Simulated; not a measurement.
**Al2O3 (R-3c): Mo_Al, q = +1**

Aim: the structure, spin and electronic states of Mo_Al in Al2O3 (R-3c) with charge +1. The model is a cell of 80 host atoms with 1 Al taken out and 1 Mo put in.

Calculated with an electronic-structure code; plane-wave PAW DFT, PBEsol; relaxation and single points of a defect supercell at fixed charge in a uniform background.

### Step 1. The starting structure

The cell holds 80 atoms: 31 Al, 1 Mo and 48 O. Cell: a = 10.278 Å, b = 10.278 Å, c = 10.278 Å, α = 55.3°, β = 55.3°, γ = 55.3°. It derives from Al2O3 (space group R-3c). Nearest the centre at fractional (0.426, 0.426, 0.426): Mo2 at 0.00 Å, O49 at 1.86 Å, O20 at 1.86 Å, O26 at 1.86 Å, O47 at 1.97 Å, O25 at 1.97 Å, O18 at 1.97 Å, Al1 at 2.66 Å. The cell carries charge +1.

Screening for the image-charge correction: ε∞ = (3.29, 3.29, 3.26), ε0 = (9.66, 9.66, 11.75), from a response run on this crystal (DFPT, PBEsol) at that run's own cell.

The cell's shortest repeat is 9.5 Å.

Spin is on, and the cell's moment is fixed at 2 μB.

### Step 2. Geometry, PBEsol

Random displacements of about 0.05 Å break the site symmetry at the start, so that the relaxation can reach a distorted minimum if there is one. Forces are taken at one point at (¼, ¼, ¼). The cell holds 1 electron fewer than the neutral one, with a uniform background that keeps it neutral on the whole. The moment is locked at 2 μB to get this spin state; other moments, where tried, are runs of their own.

qp1_M2.relax/input.yaml

```yaml
crystal:
  lattice:
    - [4.77330533, 2.75586912, 8.67524507]
    - [-4.77330533, 2.75586912, 8.67524507]
    - [0.0, -5.51173823, 8.67524507]
  atoms:
    - { symbol: Al, position: [0.3239766, 0.3239766, 0.3239766] }
    - { symbol: Mo, position: [0.4260234, 0.4260234, 0.4260234], spin: 2.0 }
    - { symbol: Al, position: [0.0739766, 0.0739766, 0.0739766] }
    - { symbol: Al, position: [0.1760234, 0.1760234, 0.1760234] }
    - { symbol: O, position: [0.22208415, 0.02791585, 0.375] }
    - { symbol: O, position: [0.47208415, 0.125, 0.27791585] }
    - { symbol: O, position: [0.02791585, 0.375, 0.22208415] }
    - { symbol: O, position: [0.375, 0.22208415, 0.02791585] }
    - { symbol: O, position: [0.125, 0.27791585, 0.47208415] }
    - { symbol: O, position: [0.27791585, 0.47208415, 0.125] }
    - { symbol: Al, position: [0.3239766, 0.3239766, 0.8239766] }
    - { symbol: Al, position: [0.4260234, 0.4260234, 0.9260234] }
    - { symbol: Al, position: [0.0739766, 0.0739766, 0.5739766] }
    - { symbol: Al, position: [0.1760234, 0.1760234, 0.6760234] }
    - { symbol: O, position: [0.22208415, 0.02791585, 0.875] }
    - { symbol: O, position: [0.47208415, 0.125, 0.77791585] }
    - { symbol: O, position: [0.02791585, 0.375, 0.72208415] }
    - { symbol: O, position: [0.375, 0.22208415, 0.52791585] }
    - { symbol: O, position: [0.125, 0.27791585, 0.97208415] }
    - { symbol: O, position: [0.27791585, 0.47208415, 0.625] }
    - { symbol: Al, position: [0.3239766, 0.8239766, 0.3239766] }
    - { symbol: Al, position: [0.4260234, 0.9260234, 0.4260234] }
    - { symbol: Al, position: [0.0739766, 0.5739766, 0.0739766] }
    - { symbol: Al, position: [0.1760234, 0.6760234, 0.1760234] }
    - { symbol: O, position: [0.22208415, 0.52791585, 0.375] }
    - { symbol: O, position: [0.47208415, 0.625, 0.27791585] }
    - { symbol: O, position: [0.02791585, 0.875, 0.22208415] }
    - { symbol: O, position: [0.375, 0.72208415, 0.02791585] }
    - { symbol: O, position: [0.125, 0.77791585, 0.47208415] }
    - { symbol: O, position: [0.27791585, 0.97208415, 0.125] }
    - { symbol: Al, position: [0.3239766, 0.8239766, 0.8239766] }
    - { symbol: Al, position: [0.4260234, 0.9260234, 0.9260234] }
    - { symbol: Al, position: [0.0739766, 0.5739766, 0.5739766] }
    - { symbol: Al, position: [0.1760234, 0.6760234, 0.6760234] }
    - { symbol: O, position: [0.22208415, 0.52791585, 0.875] }
    - { symbol: O, position: [0.47208415, 0.625, 0.77791585] }
    - { symbol: O, position: [0.02791585, 0.875, 0.72208415] }
    - { symbol: O, position: [0.375, 0.72208415, 0.52791585] }
    - { symbol: O, position: [0.125, 0.77791585, 0.97208415] }
    - { symbol: O, position: [0.27791585, 0.97208415, 0.625] }
    - { symbol: Al, position: [0.8239766, 0.3239766, 0.3239766] }
    - { symbol: Al, position: [0.9260234, 0.4260234, 0.4260234] }
    - { symbol: Al, position: [0.5739766, 0.0739766, 0.0739766] }
    - { symbol: Al, position: [0.6760234, 0.1760234, 0.1760234] }
    - { symbol: O, position: [0.72208415, 0.02791585, 0.375] }
    - { symbol: O, position: [0.97208415, 0.125, 0.27791585] }
    - { symbol: O, position: [0.52791585, 0.375, 0.22208415] }
    - { symbol: O, position: [0.875, 0.22208415, 0.02791585] }
    - { symbol: O, position: [0.625, 0.27791585, 0.47208415] }
    - { symbol: O, position: [0.77791585, 0.47208415, 0.125] }
    - { symbol: Al, position: [0.8239766, 0.3239766, 0.8239766] }
    - { symbol: Al, position: [0.9260234, 0.4260234, 0.9260234] }
    - { symbol: Al, position: [0.5739766, 0.0739766, 0.5739766] }
    - { symbol: Al, position: [0.6760234, 0.1760234, 0.6760234] }
    - { symbol: O, position: [0.72208415, 0.02791585, 0.875] }
    - { symbol: O, position: [0.97208415, 0.125, 0.77791585] }
    - { symbol: O, position: [0.52791585, 0.375, 0.72208415] }
    - { symbol: O, position: [0.875, 0.22208415, 0.52791585] }
    - { symbol: O, position: [0.625, 0.27791585, 0.97208415] }
    - { symbol: O, position: [0.77791585, 0.47208415, 0.625] }
    - { symbol: Al, position: [0.8239766, 0.8239766, 0.3239766] }
    - { symbol: Al, position: [0.9260234, 0.9260234, 0.4260234] }
    - { symbol: Al, position: [0.5739766, 0.5739766, 0.0739766] }
    - { symbol: Al, position: [0.6760234, 0.6760234, 0.1760234] }
    - { symbol: O, position: [0.72208415, 0.52791585, 0.375] }
    - { symbol: O, position: [0.97208415, 0.625, 0.27791585] }
    - { symbol: O, position: [0.52791585, 0.875, 0.22208415] }
    - { symbol: O, position: [0.875, 0.72208415, 0.02791585] }
    - { symbol: O, position: [0.625, 0.77791585, 0.47208415] }
    - { symbol: O, position: [0.77791585, 0.97208415, 0.125] }
    - { symbol: Al, position: [0.8239766, 0.8239766, 0.8239766] }
    - { symbol: Al, position: [0.9260234, 0.9260234, 0.9260234] }
    - { symbol: Al, position: [0.5739766, 0.5739766, 0.5739766] }
    - { symbol: Al, position: [0.6760234, 0.6760234, 0.6760234] }
    - { symbol: O, position: [0.72208415, 0.52791585, 0.875] }
    - { symbol: O, position: [0.97208415, 0.625, 0.77791585] }
    - { symbol: O, position: [0.52791585, 0.875, 0.72208415] }
    - { symbol: O, position: [0.875, 0.72208415, 0.52791585] }
    - { symbol: O, position: [0.625, 0.77791585, 0.97208415] }
    - { symbol: O, position: [0.77791585, 0.97208415, 0.625] }
  host:
    repeats: [2, 2, 2]
    atoms:
      - { symbol: Al, position: [0.6479532, 0.6479532, 0.6479532] }
      - { symbol: Al, position: [0.8520468, 0.8520468, 0.8520468] }
      # ... 8 more atoms of the perfect host
total_charge: 1
basis:
  ecutwfc: 420
  xc_grid: 2
hamiltonian:
  xc: pbesol
  pseudopotentials: { kind: paw, paw: { folder: soft_1 }, xc_functional: pbe }
kpoints:
  mp_grid: { grid: [1, 1, 1], shift: [0.25, 0.25, 0.25] }
magnetization:
  spin_polarized: true
  initial_magnetization: 2
  spin_locking: { lock_magnetization: hard }
scf:
  occupations: { method: fixed }
  max_iter: 80
output:
  forces: true
  charged_corrections:
    epsilon: [3.29, 3.29, 3.26]
    static_epsilon: [9.66, 9.66, 11.75]
    defect_position: [0.426023, 0.426023, 0.426023]
relax:
  f_tol: 0.02
  max_steps: 80
  random_displacement: { amplitude: 0.05, seed: 1577 }
checkpoint:
  write: "../qp1_M2.relax.run"
  compress: false
  write_wavefunctions: true
  write_every: 100000
```

Started as:

```bash
$ dft run input.yaml --threads 4 --pin off --max-ram 15073MiB --backend cpu --events-out ev --progress --plain --runs-dir out
```

Numbers of over 12 decimals in the logs are rounded to 6 here.

The program printed:

```text
[... repeated set-up lines and file paths are left out, and long positions are rounded to six places ...]
Engine: dft, aarch64-unknown-linux-gnu
Pseudopotentials: kind: paw
Pseudopotential: Al, paw, valence charge 3, recommended cutoff 420 eV (normal), soft_1/Al.paw
Pseudopotential: Mo, paw, valence charge 14, recommended cutoff 420 eV (normal), soft_1/Mo.paw
Pseudopotential: O, paw, valence charge 6, recommended cutoff 420 eV (normal), soft_1/O.paw
Functional definition: PBEsol
  exchange = pbesol_x
  correlation = pbesol_c
Crystal: 80 atoms, lattice volume = 684.717 Å³
Basis set: ecut = 420 eV, 13355 PW (Γ), exchange–correlation on 144×144×144 points (8 copies of the dense FFT grid, shifted against one another)
Bands: 278, of which v1, the nominal top of the filled ones, is band 197 counted from 1 (196 counted from 0)
Symmetry: 1 space group operations
k-points: 1
Non-local potential: Al, projectors of the file, l = 0: 2, l = 1: 2, l = 2: 1
Non-local potential: Mo, projectors of the file, l = 0: 3, l = 1: 2, l = 2: 2, l = 3: 1
Non-local potential: O, projectors of the file, l = 0: 2, l = 1: 2, l = 2: 1
PAW form: soft (Blöchl's): semilocal exchange-correlation on the pseudo side does not see the compensation charge
PAW frozen core: Al, regenerated for the run's functional, and the local potential with it (the file was generated under x = pbe(κ = 0.804, μ = 0.219515), c = pbe(β = 0.066725))
PAW frozen core: Mo, regenerated for the run's functional, and the local potential with it (the file was generated under x = pbe(κ = 0.804, μ = 0.219515), c = pbe(β = 0.066725))
PAW frozen core: O, regenerated for the run's functional, and the local potential with it (the file was generated under x = pbe(κ = 0.804, μ = 0.219515), c = pbe(β = 0.066725))
PAW one-centre angular grid: Al, 110 points (default); XC on 64 Gauss nodes
PAW one-centre angular grid: Mo, 590 points (default); XC on 64 Gauss nodes
PAW one-centre angular grid: O, 110 points (default); XC on 64 Gauss nodes
Initial density: superposition of atomic densities (chi_scale 0.1, normalization cell, long waves kept (reshape's long-wave potential 0.21 eV rms))
Starting moments: Σ|m| = 2 μB on 1 of 80 sites
Initial wavefunctions: pseudopotential atomic-orbital guess
Functional: x = pbesol(κ = 0.804, μ = 0.123457), c = pbesol(β = 0.046)
SCF iter   1: F=—  HF=-48233.347256 eV  |F-HF|=—  |Δ(HF+E_count)|=         —  Δρ=6.23e-2 (↑6.23e-2 ↓6.16e-2)  dr2=9.69e1  dr2_m=5.02e-1  M=2.000 μB ∫|m|=2.059 μB  β_m=0.30  ethr=3.10e-3  ⟨swp⟩=5.0  Hψ=1700  notcnv=0  defer=156
preconditioner: auto → Resta (q_TF=auto, 2.488 Å⁻¹)  ε∞=3.4  [insulator: Δε(μ)=0.111 eV  Ē_g=18.127 eV  n_scr=174 (ndim 8)  ℏωp=27.9 eV  f_vac=0.000  ε∞_Penn≈3.4]
spin=Collinear: Resta preconditioning applied to the charge; magnetization (m = ρ↑ − ρ↓) channel mixes plain (no charge-response kernel on spin).
SCF iter   2: F=—  HF=-48212.406956 eV  |F-HF|=—  |Δ(HF+E_count)|=    2.09e1  Δρ=3.03e-2 (↑3.03e-2 ↓3.02e-2)  dr2=2.41e1  dr2_m=2.61e-1  M=2.000 μB ∫|m|=2.063 μB  β_m=0.43  ethr=3.10e-3  ⟨swp⟩=2.0  Hψ=938  notcnv=0  defer=154
SCF iter   3: F=—  HF=-48206.018496 eV  |F-HF|=—  |Δ(HF+E_count)|=    6.39e0  Δρ=1.29e-2 (↑1.28e-2 ↓1.29e-2)  dr2=2.18e0  dr2_m=5.12e-2  M=2.000 μB ∫|m|=2.077 μB  β_m=0.68  ethr=3.10e-3  ⟨swp⟩=2.0  Hψ=825  notcnv=0  defer=155
SCF iter   4: F=—  HF=-48205.654886 eV  |F-HF|=—  |Δ(HF+E_count)|=   3.64e-1  Δρ=2.35e-3 (↑2.35e-3 ↓2.34e-3)  dr2=1.33e-1  dr2_m=4.83e-4  M=2.000 μB ∫|m|=2.069 μB  β_m=0.61  ethr=5.54e-4  ⟨swp⟩=2.0  Hψ=834  notcnv=0  defer=157
SCF iter   5: F=—  HF=-48205.636918 eV  |F-HF|=—  |Δ(HF+E_count)|=   1.80e-2  Δρ=8.24e-4 (↑8.24e-4 ↓6.44e-4)  dr2=8.29e-3  dr2_m=4.75e-4  M=2.000 μB ∫|m|=2.065 μB  β_m=0.64  ethr=3.38e-5  ⟨swp⟩=3.0  Hψ=805  notcnv=0  defer=158
SCF iter   6: F=—  HF=-48205.640183 eV  |F-HF|=—  |Δ(HF+E_count)|=   3.26e-3  Δρ=2.85e-4 (↑2.85e-4 ↓2.56e-4)  dr2=1.19e-3  dr2_m=3.63e-5  M=2.000 μB ∫|m|=2.064 μB  β_m=0.73  ethr=2.10e-6  ⟨swp⟩=2.0  Hψ=881  notcnv=0  defer=158
SCF iter   7: F=—  HF=-48205.641092 eV  |F-HF|=—  |Δ(HF+E_count)|=   9.09e-4  Δρ=2.85e-4 (↑2.85e-4 ↓1.15e-4)  dr2=6.04e-4  dr2_m=9.91e-5  M=2.000 μB ∫|m|=2.064 μB  β_m=0.62  ethr=3.01e-7  ⟨swp⟩=2.0  Hψ=800  notcnv=0  defer=158
SCF iter   8: F=—  HF=-48205.641095 eV  |F-HF|=—  |Δ(HF+E_count)|=   3.64e-6  Δρ=3.43e-5 (↑3.43e-5 ↓3.13e-5)  dr2=2.67e-5  dr2_m=5.33e-7  M=2.000 μB ∫|m|=2.064 μB  β_m=0.76  ethr=1.53e-7  ⟨swp⟩=2.0  Hψ=771  notcnv=0  defer=158
SCF iter   9: F=-48205.641100 eV  HF=-48205.641105 eV  |F-HF|=4.25e-6  |Δ(HF+E_count)|=   9.21e-6  Δρ=2.15e-5 (↑2.15e-5 ↓1.73e-5)  dr2=7.26e-6  dr2_m=2.61e-7  M=2.000 μB ∫|m|=2.064 μB  ethr=2.54e-9  ⟨swp⟩=3.5  Hψ=1353  notcnv=0
SCF 1 converged in 9 iterations: F = -48205.641100 eV  dr2 = 7.26e-6
  greatest PAW one-centre occupation: 0.999 electrons in one spin orbital (limit 2), on the Mo atom at site 1 (counted from 0), in its partial waves of l = 0
relax step   1: F+E_penalty+E_count = -48205.64110036 eV  Δ(F+E_penalty+E_count) = +0.000e0 eV  max|allowed force component| = 3.967e0 eV/Å  Δτ_max = 0.0000 Å  (9 SCF iters, dr2 threshold 1.00e-5 eV, accepted)
[... the SCF cycles and remarks between the steps are left out from here to the last step ...]
relax step   2: F+E_penalty+E_count = -48207.89619693 eV  Δ(F+E_penalty+E_count) = -2.255e0 eV  max|allowed force component| = 1.510e0 eV/Å  Δτ_max = 0.0902 Å  (7 SCF iters, dr2 threshold 1.00e-4 eV, accepted)
relax step   3: F+E_penalty+E_count = -48207.95755142 eV  Δ(F+E_penalty+E_count) = -6.135e-2 eV  max|allowed force component| = 2.408e0 eV/Å  Δτ_max = 0.2000 Å  (6 SCF iters, dr2 threshold 1.00e-4 eV, accepted)
relax step   4: F+E_penalty+E_count = -48208.71354876 eV  Δ(F+E_penalty+E_count) = -7.560e-1 eV  max|allowed force component| = 5.152e-1 eV/Å  Δτ_max = 0.1562 Å  (7 SCF iters, dr2 threshold 1.00e-4 eV, accepted)
relax step   5: F+E_penalty+E_count = -48208.76271687 eV  Δ(F+E_penalty+E_count) = -4.917e-2 eV  max|allowed force component| = 1.128e-1 eV/Å  Δτ_max = 0.0309 Å  (5 SCF iters, dr2 threshold 1.66e-5 eV, accepted)
relax step   6: F+E_penalty+E_count = -48208.76425362 eV  Δ(F+E_penalty+E_count) = -1.537e-3 eV  max|allowed force component| = 1.237e-1 eV/Å  Δτ_max = 0.0163 Å  (8 SCF iters, dr2 threshold 7.96e-7 eV, accepted)
relax step   7: F+E_penalty+E_count = -48208.76635220 eV  Δ(F+E_penalty+E_count) = -2.099e-3 eV  max|allowed force component| = 4.522e-2 eV/Å  Δτ_max = 0.0097 Å  (7 SCF iters, dr2 threshold 9.56e-7 eV, accepted)
relax step   8: F+E_penalty+E_count = -48208.76680303 eV  Δ(F+E_penalty+E_count) = -4.508e-4 eV  max|allowed force component| = 2.729e-2 eV/Å  Δτ_max = 0.0098 Å  (9 SCF iters, accepted)
SCF iter   1: F=—  HF=-48208.766653 eV  |F-HF|=—  |Δ(HF+E_count)|=         —  Δρ=1.41e-3 (↑1.41e-3 ↓2.70e-4)  dr2=6.89e-3  dr2_m=3.23e-3  M=2.000 μB ∫|m|=2.078 μB  β_m=0.30  ethr=1.67e-5  ⟨swp⟩=4.0  Hψ=893  notcnv=0  defer=157
SCF iter   2: F=—  HF=-48208.766456 eV  |F-HF|=—  |Δ(HF+E_count)|=   1.96e-4  Δρ=8.79e-4 (↑8.79e-4 ↓1.95e-4)  dr2=2.47e-3  dr2_m=1.33e-3  M=2.000 μB ∫|m|=2.078 μB  β_m=0.53  ethr=1.75e-6  ⟨swp⟩=2.0  Hψ=771  notcnv=0  defer=157
SCF iter   3: F=—  HF=-48208.766606 eV  |F-HF|=—  |Δ(HF+E_count)|=   1.49e-4  Δρ=3.33e-4 (↑3.33e-4 ↓7.26e-5)  dr2=4.58e-4  dr2_m=1.94e-4  M=2.000 μB ∫|m|=2.078 μB  β_m=0.55  ethr=6.26e-7  ⟨swp⟩=2.0  Hψ=802  notcnv=0  defer=156
SCF iter   4: F=—  HF=-48208.766632 eV  |F-HF|=—  |Δ(HF+E_count)|=   2.59e-5  Δρ=7.52e-5 (↑7.52e-5 ↓2.98e-5)  dr2=2.78e-5  dr2_m=1.06e-5  M=2.000 μB ∫|m|=2.078 μB  β_m=0.78  ethr=1.16e-7  ⟨swp⟩=2.0  Hψ=801  notcnv=0  defer=154
SCF iter   5: F=—  HF=-48208.767111 eV  |F-HF|=—  |Δ(HF+E_count)|=   4.80e-4  Δρ=1.60e-5 (↑1.60e-5 ↓1.19e-5)  dr2=2.58e-6  dr2_m=2.68e-7  M=2.000 μB ∫|m|=2.078 μB  β_m=0.77  ethr=7.05e-9  ⟨swp⟩=2.0  Hψ=799  notcnv=0  defer=151
SCF iter   6: F=—  HF=-48208.767111 eV  |F-HF|=—  |Δ(HF+E_count)|=   1.73e-7  Δρ=1.15e-5 (↑1.15e-5 ↓4.56e-6)  dr2=5.94e-7  dr2_m=1.97e-7  M=2.000 μB ∫|m|=2.078 μB  β_m=0.70  ethr=6.54e-10  ⟨swp⟩=2.5  Hψ=799  notcnv=0  defer=151
iter 7 did not close the SCF: its close was put off for a magnetic moment that had not settled (scf_convergence_deferred on its scf_iter line)
SCF iter   7: F=-48208.767111 eV  HF=-48208.767111 eV  |F-HF|=4.29e-9  |Δ(HF+E_count)|=   1.24e-8  Δρ=3.13e-6 (↑3.13e-6 ↓1.28e-6)  dr2=4.73e-8  dr2_m=1.44e-8  M=2.000 μB ∫|m|=2.078 μB  β_m=0.85  ethr=2.54e-11  ⟨swp⟩=2.0  Hψ=1672  notcnv=0
SCF iter   8: F=-48208.767111 eV  HF=-48208.767111 eV  |F-HF|=5.72e-9  |Δ(HF+E_count)|=   1.14e-8  Δρ=1.27e-6 (↑1.27e-6 ↓5.67e-7)  dr2=1.02e-8  dr2_m=2.20e-9  M=2.000 μB ∫|m|=2.078 μB  ethr=1.20e-11  ⟨swp⟩=1.0  Hψ=1363  notcnv=0
SCF 9 converged in 8 iterations: F = -48208.767111 eV  dr2 = 1.02e-8
relax step   9: F+E_penalty+E_count = -48208.76711102 eV  Δ(F+E_penalty+E_count) = -3.080e-4 eV  max|allowed force component| = 1.866e-2 eV/Å  Δτ_max = 0.0078 Å  (8 SCF iters, accepted)
NSCF: frozen V_eff on 1 k-points
the band table was solved once a step of the walk had ended and its energy, with any forces and stress, was formed, with the checks that follow a solve (2857 applications of the Hamiltonian). They found nothing against the state; [...]
SCF converged after 8 iterations
Stability checked in part: among states of this total moment the steps that led to this state did not find it unstable. No probe was made; neither looks for a lower state of another moment (fixed_total_moment; see scf.lower_state_search)
Magnetization: 2.0000 μB (198.0000 up, 196.0000 down)
Absolute magnetization: 2.0856 μB (∫|ρ↑−ρ↓|, with the PAW one-centre terms)
Spin contamination: 0.0057 ħ² per cell (⟨S²⟩ above its minimum at these occupations)
Per-site moments (μB) at R_I (Å): [(0.000199047, 0.753111), (0.980386, 0.806359), (7.880115042416591e-6, 0.767338), [... 77 left out ...]
Free energy (F): -48208.767111 eV
Harris-Foulkes:  -48208.767111 eV  (|F-HF|=5.72e-9)
Internal energy: -48208.767111 eV  (E = F + TS)
E sigma→0 (E₀):  -48208.767111 eV
Fermi energy:    10.323352 (↑ 10.323352, ↓ 7.769648) eV
--- Per-component energies (eV) ---
  E_band       = 321.638074
  E_kinetic    = 9479.339971
  E_local      = -17193.429146  (includes V_loc(G=0)·N_el)
  E_nonlocal   = 2967.774908
  E_hartree    = 6520.443278
  E_xc         = -4807.473608
  E_vxc        = -5590.772597  (∫ρ·V_xc dr)
  E_paw        = -24875.957412  (= ΣΔE_a)
  E_vpaw       = -2382.200120  (= ΣTr[D̂ρ^β])
  E_aug_tail   = 0.038038  (compensation charges beyond the density's cutoff)
  E_ewald      = -20301.999570
  E_core_change = 2.496431  (= ΣΔE_core)
  E_smearing   = -0.000000  (= −TS)
  E_closure    = -0.000000  (closes the sum)
  E_deformation_potential = 18.851580  (in the stress; not in F)
  Σ components = -48208.767111   (vs F -48208.767111, Δ=0.00e0)
--- Forces (eV/Å), atoms counted from 1 ---
  atom   1  Al    -0.00426997    -0.00500535    -0.00095595
  atom   2  Mo     0.00400407    -0.00357598    -0.00824235
  [... 15 atoms left out ...]
  atom  18  O     -0.00196754     0.00179576    -0.00322856
  [... 1 atom left out ...]
  atom  20  O     -0.00507330    -0.00501040     0.00688381
  [... 4 atoms left out ...]
  atom  25  O      0.01865993     0.01136806    -0.00218316
  atom  26  O     -0.00231252     0.00508220     0.01240658
  [... 20 atoms left out ...]
  atom  47  O     -0.01304648    -0.01143122     0.00064718
  [... 1 atom left out ...]
  atom  49  O      0.00958600    -0.00246693     0.00441823
  [... 3 atoms left out ...]
  atom  53  Al     0.00009438    -0.00099818     0.00203574
  [... 9 atoms left out ...]
  atom  63  Al    -0.00513276    -0.00678756     0.00934016
  [... 17 atoms left out ...]
  max |Σ_I F_I| component: 1.84e-5 eV/Å
--- Charged-cell corrections in eV (Makov–Payne, q = +1.000 e, ε = [9.660, 9.660, 11.750]) ---
  F (periodic)     = -48208.767111  (uncorrected; the corrections below are reported, never added to it)
  E_corr1          = +0.228800  (monopole, q²α_M/2ε̄L, of the cell on which ε is isotropic)
  F Makov-Payne    = -48208.538311  (F + E_corr1; no measured alignment; for a localised charge, not one spread in a band: unchecked)
  no potential alignment in this run, which stands beside a crystal: run the host's input off dft write-host-input, and read the two finished runs by dft place-levels (neither reads a slab, a wire or a sheet, whose cell leaves a vacuum)
--- Band table (eV) ---
  k-point 0 ↑: bands = ["-52.2486", "-26.7084", "-26.4884", "-26.4517", [... 270 left out ...] "20.7418", "20.8540", "20.8563", "20.9810"]
  k-point 0 ↓: bands = ["-51.1663", "-25.8546", "-25.1990", "-25.1130", [... 270 left out ...] "20.7571", "20.8696", "20.8749", "20.9927"]
--- Relaxed structure (9 steps of the walk, 9 accepted, 0 SCFs on fresh bases) ---
  F+E_penalty+E_count = -48208.76711102 eV   max|allowed force component| = 1.866e-2 eV/Å
  atoms:
    - { symbol: Al, position: [0.319906, 0.320369, 0.320129] }
    - { symbol: Mo, position: [0.425867, 0.426884, 0.426056] }
    [... 15 atoms left out ...]
    - { symbol: O, position: [0.376314, 0.214541, 0.528728] }
    [... 1 atom left out ...]
    - { symbol: O, position: [0.270024, 0.472359, 0.637588] }
    [... 4 atoms left out ...]
    - { symbol: O, position: [0.213418, 0.529044, 0.377085] }
    - { symbol: O, position: [0.470888, 0.637636, 0.271015] }
    [... 20 atoms left out ...]
    - { symbol: O, position: [0.528544, 0.377011, 0.213666] }
    [... 1 atom left out ...]
    - { symbol: O, position: [0.636519, 0.271080, 0.472235] }
    [... 3 atoms left out ...]
    - { symbol: Al, position: [0.577694, 0.065425, 0.578284] }
    [... 9 atoms left out ...]
    - { symbol: Al, position: [0.577804, 0.578316, 0.064992] }
    [... 17 atoms left out ...]
```

Elapsed: 2.4 min, on 4 threads of Arm Neoverse V2, shared host; peak memory 2.3 GiB; 9.4 min of CPU time.

(Part 1 of 2 ends here.)

[Logs are printed without paths, hosts, clocks, repeated set-up lines and the standing remarks that a program may print on its own settings, such as how far it seeks lower states.]

[Hosts, paths, dates, database ids (printed as entryN), source tags and the programs' standing remarks are cut or masked in the printed files.]

[A defect's name tells the site on which it was built; relaxed atoms can leave that site.]

[For some hosts the program warned that the k-mesh of the response run may be too coarse for force constants and the static dielectric constant; such warnings are not shown here.]
